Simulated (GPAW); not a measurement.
Two runs on LiCl (Fm-3m).

```xyz
2
Lattice="0.0000 2.5715 2.5715 2.5715 0.0000 2.5715 2.5715 2.5715 0.0000" Properties=species:S:1:pos:R:3 pbc="T T T"
Li    0.0000    0.0000    0.0000
Cl    2.5715    2.5715    2.5715
```

The cell and positions come from the Crystallography Open Database and are kept as given unless a step says otherwise.

The first (GPAW, G0W0 on LDA, PAW, 6×6×6 mesh, 235 bands, screening to 210 eV, Godby-Needs plasmon pole) moved the gap on the mesh from 5.94 eV to 8.71 eV.

Question: What gap does the second give (GPAW, one-shot HSE06 on LDA, PAW, 6×6×6 mesh, static)?

7.59 eV, that is −1.12 eV from the first. A hybrid holds a fixed share of exchange, and no screening is computed.

Measured cost of this study's runs, whether or not they are used above (GPAW, LiCl, 2 atoms, cutoff 600 eV), all on 4 MPI ranks of Intel Xeon Platinum 8259CL at 2.50GHz (Skylake/Cascade Lake), shared host:

| run | level | k-mesh | bands | screening cutoff | frequencies | wall time |
| --- | --- | --- | --- | --- | --- | --- |
| SCF | LDA | 8×8×8 | – | – | – | 11 s |
| states at fixed density | LDA | 6×6×6 | 515 | – | – | 22 s |
| G0W0 | LDA | 6×6×6 | 235 | 210 eV | plasmon pole | 7 min |
| hybrid levels | HSE06 on LDA | 6×6×6 | – | – | – | 7.8 s |

Each time is that of one step. Some steps read the files of earlier runs, which need not all be listed here.

[Paths, hosts, dates, memory and timing lines, banners, echoed tables and standing remarks are left out of the program output.]

[Logs are printed without paths, hosts, clocks, repeated set-up lines and the standing remarks that a program may print on its own settings, such as how far it seeks lower states.]

[Runs of the session that timed out or met a known fault of the program may be left out.]

[Hosts, paths, dates, database ids (printed as entryN), source tags and the programs' standing remarks are cut or masked in the printed files.]
